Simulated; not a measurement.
**SrSnO3 (Pm-3m): a band-gap study from LDA to G0W0 at the band limit**

The study climbs from cheap functionals to G0W0 on SrSnO3 (Pm-3m) and then asks what each convergence step is worth.

Program: an electronic-structure code. Level of theory: density functionals, hybrids, G0W0, plane waves, PAW. Results are calculated unless marked as measured.

Most raw output is cut from this account.

The database entry behind the starting cell is an old determination (1946), so it need not match the best structure at ambient conditions.

In doubt: masses and optical values from hybrid runs of this build are listed as unsure (step 11), which bears on the screening that GW takes from such a start.

**1. Set-up**

Symmetry: Pm-3m, No. 221, cubic system. The conventional cell has a = 4.025 Å, b = 4.025 Å, c = 4.025 Å, α = 90.00°, β = 90.00°, γ = 90.00°. Sr has 12 O at 2.85 Å nearest. Nearest to Sn lie 6 O at 2.01 Å. Nearest to O lie 2 Sn at 2.01 Å and 4 Sr at 2.85 Å. Farther neighbours and most contacts between anions are not listed.

As a file:

```cif
data_structure
_symmetry_space_group_name_H-M 'P 1'
_symmetry_Int_Tables_number 1
_cell_length_a 4.0254
_cell_length_b 4.0254
_cell_length_c 4.0254
_cell_angle_alpha 90.000
_cell_angle_beta 90.000
_cell_angle_gamma 90.000
_cell_volume 65.23
loop_
_atom_site_label
_atom_site_type_symbol
_atom_site_fract_x
_atom_site_fract_y
_atom_site_fract_z
_atom_site_occupancy
Sr1 Sr 0.50000 0.50000 0.50000 1
Sn2 Sn 0.00000 0.00000 0.00000 1
O3 O 0.50000 0.00000 0.00000 1
O4 O 0.00000 0.50000 0.00000 1
O5 O 0.00000 0.00000 0.50000 1
```

The cell and positions come from the Crystallography Open Database and are kept as given unless a step says otherwise. The default PAW set here is soft_2. Its files were made with PBE.

**2. LDA bands**

The cheap functional maps the bands first; the places of the edges decide which points the dearer methods must see.

This step: DFT, LDA, plane waves, PAW.

The input, input.yaml:

```yaml
crystal:
  lattice:
    - [4.0254, 0.0, 0.0]
    - [0.0, 4.0254, 0.0]
    - [0.0, 0.0, 4.0254]
  atoms:
    - { symbol: Sr, position: [0.5, 0.5, 0.5] }
    - { symbol: Sn, position: [0.0, 0.0, 0.0] }
    - { symbol: O, position: [0.5, 0.0, 0.0] }
    - { symbol: O, position: [0.0, 0.5, 0.0] }
    - { symbol: O, position: [0.0, 0.0, 0.5] }
kpoints:
  mp_grid: { grid: [6, 6, 6] }
  band_path:
    path:
      - [[0.0, 0.0, 0.0], [0.0, 0.5, 0.0], [0.5, 0.5, 0.0], [0.0, 0.0, 0.0], [0.5, 0.5, 0.5], [0.0, 0.5, 0.0]]
      - [[0.5, 0.5, 0.5], [0.5, 0.5, 0.0]]
    npoints: 10
hamiltonian:
  xc: lda
scf:
  occupations: { method: fermi_dirac, width: 0.02 }
  n_extra_bands: 5
output:
  eigenvalues: true
  write_density: true
  write_potential: true
  elf: true
  volumetric_format: npy
```

Command:

```console
dft run input.yaml --threads 3 --pin off --max-ram 92160MiB --backend cuda --events-out ev --progress --plain --runs-dir out --devices 1 --max-vram 13GiB  # rebuilt from the run's record
```

Elapsed: 6.3 s, on 1 × NVIDIA H100 80GB HBM3 (shared by 6 runs) with 3 threads of AMD EPYC 7R13 (Zen 3), shared host; peak memory 0.94 GiB; 2.8 s of CPU time.

This step gave:

* filled bands: 21
* gap: 1.624 eV
* valence top at: R
* conduction bottom at: Γ
* least direct gap: 2.486 eV

The gap is indirect, with the least direct gap 0.86 eV higher.

The electronic bands at the labelled points (eV, zero at the top of the highest nominally filled band):

| point | band 18 | band 19 | band 20 | band 21 | band 22 | band 23 | band 24 | band 25 |
| --- | --- | --- | --- | --- | --- | --- | --- | --- |
| Γ | -1.14 | -0.86 | -0.86 | -0.86 | 1.62 | 5.12 | 5.12 | 5.88 |
| halfway | -1.29 | -1.29 | -1.01 | -1.01 | 3.49 | 5.93 | 6.00 | 7.11 |
| X | -1.32 | -1.32 | -1.26 | -1.26 | 5.62 | 6.82 | 6.90 | 7.56 |
| halfway | -1.55 | -1.49 | -1.05 | -0.57 | 6.28 | 7.25 | 7.72 | 7.96 |
| M | -1.76 | -1.76 | -0.62 | -0.08 | 7.11 | 7.73 | 8.50 | 8.80 |
| halfway | -1.47 | -1.20 | -1.13 | -0.57 | 4.53 | 6.43 | 6.83 | 7.46 |
| Γ | -1.14 | -0.86 | -0.86 | -0.86 | 1.62 | 5.12 | 5.12 | 5.88 |
| halfway | -2.08 | -0.66 | -0.66 | -0.60 | 5.10 | 6.87 | 6.87 | 7.44 |
| R | -0.60 | 0.00 | 0.00 | 0.00 | 5.56 | 5.56 | 5.56 | 8.84 |
| halfway | -1.40 | -0.85 | -0.73 | -0.43 | 6.30 | 6.96 | 7.39 | 7.83 |
| X | -1.32 | -1.32 | -1.26 | -1.26 | 5.62 | 6.82 | 6.90 | 7.56 |
| jump to R | -0.60 | 0.00 | 0.00 | 0.00 | 5.56 | 5.56 | 5.56 | 8.84 |
| halfway | -0.70 | -0.70 | -0.61 | -0.04 | 6.33 | 6.65 | 6.65 | 8.31 |
| M | -1.76 | -1.76 | -0.62 | -0.08 | 7.11 | 7.73 | 8.50 | 8.80 |

ELF in the ac plane at fractional y = 0.000, with atoms of Sn and O within 0.2 Å of it. It is the smooth field of the valence electrons, not physical close to the nuclei.

Values, 14 rows by 14 columns, each cell a mean:
```
0.01 0.03 0.15 0.20 0.54 0.77 0.65 0.55 0.73 0.76 0.36 0.20 0.10 0.02
0.07 0.12 0.20 0.18 0.46 0.74 0.81 0.80 0.80 0.70 0.30 0.19 0.18 0.10
0.19 0.20 0.17 0.13 0.25 0.52 0.73 0.77 0.67 0.45 0.17 0.14 0.19 0.20
0.37 0.35 0.25 0.14 0.11 0.23 0.46 0.52 0.38 0.19 0.10 0.17 0.30 0.36
0.76 0.75 0.62 0.37 0.11 0.07 0.11 0.14 0.09 0.07 0.19 0.45 0.70 0.76
0.64 0.76 0.78 0.61 0.23 0.07 0.04 0.04 0.04 0.09 0.38 0.67 0.80 0.73
0.32 0.64 0.83 0.72 0.36 0.10 0.03 0.02 0.04 0.14 0.52 0.77 0.80 0.55
0.49 0.71 0.81 0.68 0.30 0.08 0.03 0.03 0.04 0.11 0.46 0.73 0.81 0.65
0.76 0.77 0.68 0.44 0.13 0.06 0.08 0.10 0.07 0.07 0.23 0.52 0.74 0.77
0.56 0.52 0.38 0.20 0.08 0.13 0.30 0.36 0.23 0.11 0.11 0.25 0.46 0.54
0.19 0.20 0.16 0.12 0.20 0.44 0.68 0.72 0.61 0.37 0.14 0.13 0.18 0.20
0.12 0.16 0.20 0.16 0.38 0.68 0.81 0.83 0.78 0.62 0.25 0.17 0.20 0.15
0.01 0.04 0.16 0.20 0.52 0.77 0.71 0.64 0.76 0.75 0.35 0.20 0.12 0.03
0.01 0.01 0.12 0.19 0.56 0.76 0.49 0.32 0.64 0.76 0.37 0.19 0.07 0.01
```
Columns run along a (4.0 Å), rows up along c (4.0 Å). Atoms in or near the plane, at fractional coordinates: Sn at (0.00, 0.00), O at (0.50, 0.00), O at (0.00, 0.50).

Valence density in the ac plane at fractional y = 0.000, with atoms of Sn and O within 0.2 Å of it. It is the smooth field of the valence electrons, not physical close to the nuclei.

Ten even steps from '0' (0 e/Å³) to '9' (15 e/Å³), each cell a mean:
```
74100133210025
32000011100012
00000000000000
00000000000000
10000000000001
32000000000012
43100000000013
32000000000013
11000000000001
00000000000000
00000000000000
11000001000001
64100123200024
96100134310037
```
Columns run along a (4.0 Å), rows up along c (4.0 Å). Atoms in or near the plane, at fractional coordinates: Sn at (0.00, 0.00), O at (0.50, 0.00), O at (0.00, 0.50).

**3. LDA+SOC**

Spin-orbit coupling can split or shift the edges; a non-collinear run measures by how much.

This step: DFT, LDA with spin-orbit coupling, plane waves, PAW.

input.yaml, the sections that differ from step 2:

```yaml
kpoints:
  mp_grid: { grid: [6, 6, 6] }
  band_path:
    path: [[0.0, 0.0, 0.0], [0.0, 0.5, 0.0], [0.5, 0.5, 0.0], [0.5, 0.5, 0.5]]
    npoints: 1
scf:
  occupations: { method: fixed }
  n_extra_bands: 10
magnetization:
  noncollinear: true
  spin_orbit: true
output:
  eigenvalues: true
# crystal, hamiltonian: as in step 2
```

Wall time 5 s (1 × NVIDIA H100 80GB HBM3 (shared by 6 runs) with 3 threads); peak memory 0.95 GiB.

Numbers from this step:

```
gap                  : 1.625 eV
valence top at       : R
conduction bottom at : Γ
least direct gap     : 2.469 eV
```

The gap is that of LDA.

**4. r2SCAN**

r2SCAN sits between gradient functionals and hybrids in what it does to gaps, at little more than semilocal cost.

This step: DFT, r2SCAN, plane waves, PAW.

input.yaml: that of step 3 with these lines changed.

```diff
@@ -17,9 +17,6 @@
 hamiltonian:
-  xc: lda
+  xc: r2scan
 scf:
   occupations: { method: fixed }
-  n_extra_bands: 10
-magnetization:
-  noncollinear: true
-  spin_orbit: true
+  n_extra_bands: 5
 output:
```

The job ended after 7 s (1 × NVIDIA H100 80GB HBM3 (shared by 6 runs) with 3 threads; peak memory 0.96 GiB; 3.9 s of CPU time).

This step gave:

| Quantity | Value |
| --- | --- |
| gap | 2.554 eV |
| valence top at | R |
| conduction bottom at | Γ |
| least direct gap | 3.402 eV |

The gap stands +0.93 eV against LDA.

**5. HSE06**

HSE06 mixes in a quarter of exact exchange at short range. Exchange couples all pairs of k points, which makes a full band path dear, so levels are read on the mesh and at chosen points.

This step: DFT, HSE06, plane waves, PAW.

input.yaml: that of step 4 with these lines changed.

```diff
@@ -12,3 +12,3 @@
 kpoints:
-  mp_grid: { grid: [6, 6, 6] }
+  mp_grid: { grid: [4, 4, 4] }
   band_path:
@@ -17,3 +17,3 @@
 hamiltonian:
-  xc: r2scan
+  xc: hse06
 scf:
```

It took 10 s on 1 × NVIDIA H100 80GB HBM3 (shared by 6 runs) with 3 threads; peak memory 1.1 GiB.

Numbers from this step:

```
gap                  : 3.525 eV
valence top at       : R
conduction bottom at : Γ
least direct gap     : 4.364 eV
```

The gap stands +1.90 eV against LDA.

**6. PBE0**

PBE0 differs from HSE06 by long-range exchange, so the pair shows what that tail is worth.

This step: DFT, PBE0, plane waves, PAW.

input.yaml: that of step 5 with these lines changed.

```diff
@@ -17,3 +17,3 @@
 hamiltonian:
-  xc: hse06
+  xc: pbe0
 scf:
```

Wall time 11 s (1 × NVIDIA H100 80GB HBM3 (shared by 6 runs) with 3 threads); peak memory 1.1 GiB.

Numbers from this step:

| Quantity | Value |
| --- | --- |
| gap | 4.257 eV |
| valence top at | R |
| conduction bottom at | Γ |
| least direct gap | 5.096 eV |

The gap stands +2.63 eV against LDA.

**7. Dielectric tensor**

ε∞ sets how strongly the crystal screens. Perturbation theory gives it with local fields and without a sum over empty bands.

This step: dielectric response by perturbation theory, LDA, plane waves, PAW.

input.yaml: that of step 6 with these lines changed.

```diff
@@ -12,12 +12,7 @@
 kpoints:
-  mp_grid: { grid: [4, 4, 4] }
-  band_path:
-    path: [[0.0, 0.0, 0.0], [0.0, 0.5, 0.0], [0.5, 0.5, 0.0], [0.5, 0.5, 0.5]]
-    npoints: 1
+  mp_grid: { grid: [6, 6, 6] }
 hamiltonian:
-  xc: pbe0
+  xc: lda
 scf:
   occupations: { method: fixed }
-  n_extra_bands: 5
-output:
-  eigenvalues: true
+dielectric: {}
```

Elapsed: 10 s, on 1 × NVIDIA H100 80GB HBM3 (shared by 6 runs) with 3 threads; peak memory 1.2 GiB.

This step gave:

| Property | Result |
| --- | --- |
| stated error of ε∞ | 0.012 |

One over ε∞ averages 0.24, near the quarter of exact exchange in PBE0.

High-frequency dielectric tensor:

```
4.24 0.00 0.00
0.00 4.24 0.00
0.00 0.00 4.24
```

**8. G0W0, 4×4×4 mesh, 84 empty bands, screening to 69 eV**

Now the one-shot GW correction: screening in the RPA, then the self-energy of the levels asked for.

This step: G0W0 on LDA, plane waves, PAW.

input.yaml, the sections that differ from step 7:

```yaml
kpoints:
  mp_grid: { grid: [4, 4, 4] }
gw:
  n_empty_bands: 84
  ecut_chi: 69
  qp_bands: [v2, c2]
  qp_kpoints: band_edges
  screening: { model: contour_deformation }
# crystal, hamiltonian, scf: as in step 7
# dielectric: removed
```

The job ended after 7.9 s (1 × NVIDIA H100 80GB HBM3 (shared by 6 runs) with 3 threads; peak memory 1 GiB).

This step gave:

- bands summed: 105
- RPA ε∞ on this mesh (eigenvalues): 4.321, 4.321, 4.321
- plane waves in the screening matrix: 81
- G0W0 gap on the mesh: 3.482 eV
- k of the valence top: -0.5, -0.5, -0.5
- k of the conduction bottom: 0, 0, 0
- starting gap on the mesh: 1.622 eV
- least direct G0W0 gap on the computed points: 4.328 eV

The gap on the mesh goes from 1.62 eV to 3.48 eV, a correction of +1.86 eV. Between the two edge states, bare exchange in place of the xc potential would open the gap by 10.39 eV, and correlation takes back 8.53 eV.

**9. G0W0, 4×4×4 mesh, 240 empty bands, screening to 138 eV**

Another rung: the empty bands reach about as high as the screening cutoff, so the two stay in balance.

input.yaml: that of step 8 with these lines changed.

```diff
@@ -18,4 +18,4 @@
 gw:
-  n_empty_bands: 84
-  ecut_chi: 69
+  n_empty_bands: 240
+  ecut_chi: 138
   qp_bands: [v2, c2]
```

Elapsed: 11 s, on 1 × NVIDIA H100 80GB HBM3 (shared by 6 runs) with 3 threads; peak memory 1.2 GiB.

Numbers from this step:

- bands summed: 261
- RPA ε∞ on this mesh (eigenvalues): 4.259, 4.259, 4.259
- plane waves in the screening matrix: 251
- G0W0 gap on the mesh: 3.453 eV
- k of the valence top: -0.5, -0.5, -0.5
- k of the conduction bottom: 0, 0, 0
- starting gap on the mesh: 1.622 eV
- least direct G0W0 gap on the computed points: 4.312 eV

Against the run with 4×4×4 mesh, 84 empty bands, screening to 69 eV, the gap moves by −0.03 eV.

**10. G0W0, 4×4×4 mesh, 516 empty bands, screening to 230 eV**

input.yaml: that of step 9 with these lines changed.

```diff
@@ -18,4 +18,4 @@
 gw:
-  n_empty_bands: 240
-  ecut_chi: 138
+  n_empty_bands: 516
+  ecut_chi: 230.0
   qp_bands: [v2, c2]
```

Run time: 16 s. Hardware: 1 × NVIDIA H100 80GB HBM3 (shared by 6 runs) with 3 threads; peak memory 1.7 GiB.

Numbers from this step:

- bands summed: 537
- RPA ε∞ on this mesh (eigenvalues): 4.238, 4.238, 4.238
- plane waves in the screening matrix: 485
- q-points in the mesh: 64
- G0W0 gap on the mesh: 3.487 eV
- k of the valence top: -0.5, -0.5, -0.5
- k of the conduction bottom: 0, 0, 0
- starting gap on the mesh: 1.622 eV
- Z at the valence top: 0.7549
- Z at the conduction bottom: 0.8234
- least direct G0W0 gap on the computed points: 4.337 eV

Against the run with 4×4×4 mesh, 240 empty bands, screening to 138 eV, the gap moves by +0.03 eV.

Limits: finite bands, cutoff and mesh; no spin-orbit coupling; coarse k mesh. v1 is the top filled band, c1 the lowest empty one. Levels before and after the correction, in eV, zero at the valence-band top of each column:

|  | conduction bottom | valence top |
| --- | --- | --- |
| Kohn-Sham | 1.62 | 0.00 |
| G0W0 | 3.49 | 0.00 |

|  | level | occupation | energy (eV) |
| --- | --- | --- | --- |
| Kohn-Sham | Γ v2-v1 | 2 | -0.863 |
| Kohn-Sham | Γ c1 | 0 | 1.622 |
| Kohn-Sham | Γ c2 | 0 | 5.124 |
| Kohn-Sham | (-0.5 -0.5 -0.5) v2-v1 | 2 | 0.000 |
| Kohn-Sham | (-0.5 -0.5 -0.5) c1-c2 | 0 | 5.554 |
| G0W0 | Γ v2-v1 | 2 | -0.851 |
| G0W0 | Γ c1 | 0 | 3.487 |
| G0W0 | Γ c2 | 0 | 7.162 |
| G0W0 | (-0.5 -0.5 -0.5) v2-v1 | 2 | 0.000 |
| G0W0 | (-0.5 -0.5 -0.5) c1-c2 | 0 | 7.624 |

How the two edges are built up, in eV (the quasiparticle level is the starting level plus Σx plus Σc less Vxc):

| run | edge | start | Σx | Σc | Vxc | Z | QP |
| --- | --- | --- | --- | --- | --- | --- | --- |
| 105 bands | valence top | 9.54 | -26.36 | 5.02 | -20.98 | 0.76 | 9.18 |
| 105 bands | conduction bottom | 11.16 | -14.70 | -3.51 | -19.70 | 0.83 | 12.66 |
| 261 bands | valence top | 9.54 | -26.36 | 4.68 | -20.98 | 0.76 | 8.83 |
| 261 bands | conduction bottom | 11.16 | -14.70 | -3.88 | -19.70 | 0.83 | 12.29 |
| 537 bands | valence top | 9.54 | -26.36 | 4.44 | -20.98 | 0.75 | 8.59 |
| 537 bands | conduction bottom | 11.16 | -14.70 | -4.09 | -19.70 | 0.82 | 12.08 |

**11. G0W0@HSE06, 4×4×4 mesh, 516 empty bands, screening to 230 eV**

One-shot GW remembers its start. Another functional's orbitals and levels show by how much.

This step: G0W0 on HSE06, plane waves, PAW.

input.yaml: that of step 10 with these lines changed.

```diff
@@ -14,3 +14,3 @@
 hamiltonian:
-  xc: lda
+  xc: hse06
 scf:
```

Elapsed: 42 s, on 1 × NVIDIA H100 80GB HBM3 (shared by 6 runs) with 3 threads; peak memory 1.8 GiB.

This step gave:

* bands summed: 537
* RPA ε∞ on this mesh (eigenvalues): 3.254, 3.254, 3.254
* plane waves in the screening matrix: 485
* G0W0 gap on the mesh: 4.368 eV
* k of the valence top: -0.5, -0.5, -0.5
* k of the conduction bottom: 0, 0, 0
* starting gap on the mesh: 3.525 eV
* least direct G0W0 gap on the computed points: 5.229 eV

Against the run with 4×4×4 mesh, 516 empty bands, screening to 230 eV on LDA, the gap moves by +0.88 eV, while the start moved by +1.90 eV.

(Continued in part 2 of 2.)

[Paths, hosts, dates, memory and timing lines, banners, echoed tables and standing remarks are left out of the program output.]

[Logs are printed without paths, hosts, clocks, repeated set-up lines and the standing remarks that a program may print on its own settings, such as how far it seeks lower states.]

[Runs of the session that timed out or met a known fault of the program may be left out.]

[Cells called generated may have been cut or substituted from an entry of the Crystallography Open Database or the Materials Project.]

[Hosts, paths, dates, database ids (printed as entryN), source tags and the programs' standing remarks are cut or masked in the printed files.]
